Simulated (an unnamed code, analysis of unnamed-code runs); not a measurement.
**Does the charge change how O moves in Li5SbO5 (C2/m)?**

One jump of O in Li5SbO5 (C2/m) at several charges. The case: V_O hop (3.0 Å).

Main program and level: analysis of the unnamed code runs 0.2.0; migration barriers of one hop by charge state from climbing-image bands, PBEsol; no image-charge correction, which largely cancels along a path.

### 1. Starting point

The cell holds 87 atoms: 40 Li, 8 Sb and 39 O. Its edges and angles: a = 10.478 Å, b = 10.478 Å, c = 11.601 Å, α = 107.4°, β = 107.4°, γ = 45.2°. It derives from Li5SbO5 (space group C2/m). Nearest the centre at fractional (0.576, 0.576, 0.286): Li67 at 1.25 Å, Li68 at 1.39 Å, O75 at 1.49 Å, Li47 at 2.57 Å, Li25 at 2.57 Å, Li27 at 2.58 Å, Li49 at 2.58 Å, O53 at 2.66 Å.

As a file:

```xyz
87
Lattice="9.6725 -4.0286 -0.0043 9.6725 4.0286 -0.0043 -3.7619 0.0000 10.9737" Properties=species:S:1:pos:R:3 pbc="T T T"
Li    1.5529    0.0000    3.6041
Li   -0.9405    0.0000    2.7434
Li    5.0423    0.0000    4.7159
Li    2.7493    0.0000    0.7667
Li    6.2387    0.0000    1.8784
Sb    0.0000    0.0000    0.0000
O    -0.1504    0.0000    4.5302
O     4.8363    0.0000   -0.0021
O     6.8633    0.0000    3.7355
O     0.9282    0.0000    1.7471
O     7.9420    0.0000    0.9524
Li   -0.3281    0.0000    9.0909
Li   -2.8214    0.0000    8.2302
Li    3.1614    0.0000   10.2027
Li    0.8683    0.0000    6.2535
Li    4.3578    0.0000    7.3653
Sb   -1.8809    0.0000    5.4868
O    -2.0313    0.0000   10.0170
O     2.9553    0.0000    5.4847
O     4.9824    0.0000    9.2223
O    -0.9527    0.0000    7.2339
O     6.0611    0.0000    6.4392
Li    6.3891    2.0143    3.6020
Li    3.8958    2.0143    2.7413
Li    9.8786    2.0143    4.7137
Li    7.5855    2.0143    0.7645
Li   11.0750    2.0143    1.8763
Sb    4.8363    2.0143   -0.0021
O     4.6858    2.0143    4.5281
O     9.6725    2.0143   -0.0043
O    11.6996    2.0143    3.7333
O     5.7645    2.0143    1.7450
O    12.7783    2.0143    0.9502
Li    4.5082    2.0143    9.0888
Li    2.0149    2.0143    8.2281
Li    7.9977    2.0143   10.2006
Li    5.7046    2.0143    6.2514
Li    9.1941    2.0143    7.3631
Sb    2.9553    2.0143    5.4847
O     2.8049    2.0143   10.0149
O     7.7916    2.0143    5.4826
O     9.8187    2.0143    9.2202
O     3.8836    2.0143    7.2318
O    10.8974    2.0143    6.4371
Li    6.3891   -2.0143    3.6020
Li    3.8958   -2.0143    2.7413
Li    9.8786   -2.0143    4.7137
Li    7.5855   -2.0143    0.7645
Li   11.0750   -2.0143    1.8763
Sb    4.8363   -2.0143   -0.0021
O     4.6858   -2.0143    4.5281
O     9.6725   -2.0143   -0.0043
O    11.6996   -2.0143    3.7333
O     5.7645   -2.0143    1.7450
O    12.7783   -2.0143    0.9502
Li    4.5082   -2.0143    9.0888
Li    2.0149   -2.0143    8.2281
Li    7.9977   -2.0143   10.2006
Li    5.7046   -2.0143    6.2514
Li    9.1941   -2.0143    7.3631
Sb    2.9553   -2.0143    5.4847
O     2.8049   -2.0143   10.0149
O     7.7916   -2.0143    5.4826
O     9.8187   -2.0143    9.2202
O     3.8836   -2.0143    7.2318
O    10.8974   -2.0143    6.4371
Li   11.2254    0.0000    3.5999
Li    8.7321    0.0000    2.7391
Li   14.7149    0.0000    4.7116
Li   12.4218    0.0000    0.7624
Li   15.9112    0.0000    1.8742
Sb    9.6725    0.0000   -0.0043
O    14.5088    0.0000   -0.0064
O    16.5359    0.0000    3.7312
O    10.6008    0.0000    1.7428
O    17.6145    0.0000    0.9481
Li    9.3445    0.0000    9.0867
Li    6.8511    0.0000    8.2260
Li   12.8339    0.0000   10.1984
Li   10.5408    0.0000    6.2492
Li   14.0303    0.0000    7.3610
Sb    7.7916    0.0000    5.4826
O     7.6412    0.0000   10.0127
O    12.6279    0.0000    5.4804
O    14.6549    0.0000    9.2180
O     8.7198    0.0000    7.2296
O    15.7336    0.0000    6.4349
```

The cell's shortest repeat is 8.1 Å.

### 2. The bands

Climbing-image bands with the unnamed code at one point at (¼, ¼, ¼), on 1 × NVIDIA GB200 with 32 threads of Arm Neoverse V2, shared host:

| charge | moment (μB) | images | iterations | energies along the band (eV) | time |
| --- | --- | --- | --- | --- | --- |
| +2 | 0 | 5 | 17 | 0.00, 0.13, 1.20, 1.72, 1.03, -0.30, -0.48 | 27 s |
| 0 | 0 | 5 | 23 | 0.00, 0.06, 1.03, 2.35, 1.17, -0.10, -0.26 | 34 s |

### 3. Barriers and rates

Arrhenius rates with an assumed prefactor of 1e13 per second. Table of hop rate by temperature:

| temperature (K) | charge +2 (1/s) | charge +0 (1/s) |
| --- | --- | --- |
| 200 | 4.3e-31 | 5.0e-47 |
| 300 | 1.2e-16 | 2.9e-27 |
| 400 | 2.1e-9 | 2.2e-17 |
| 600 | 0.0351 | 1.7e-7 |
| 800 | 144 | 0.0150 |
| 1000 | 21259 | 13.8 |

### 4. Outcome

| Quantity | Value |
| --- | --- |
| barrier at charge plus 2 | 1.72 eV |
| barrier at charge 0 | 2.35 eV |

The barrier is lowest at charge +2 (1.72 eV) and highest at 0 (2.35 eV). No image-charge correction is applied. The order of the top as a saddle was not checked for all atoms, so a bent path could be lower. Keep in mind: one k-point off the zone centre stands for the whole zone; periodic copies of the defect are only 8.1 Å apart; spin–orbit coupling, which can matter with heavy atoms, is left out.

[Logs are printed without paths, hosts, clocks, repeated set-up lines and the standing remarks that a program may print on its own settings, such as how far it seeks lower states.]

[Hosts, paths, dates, database ids (printed as entryN), source tags and the programs' standing remarks are cut or masked in the printed files.]
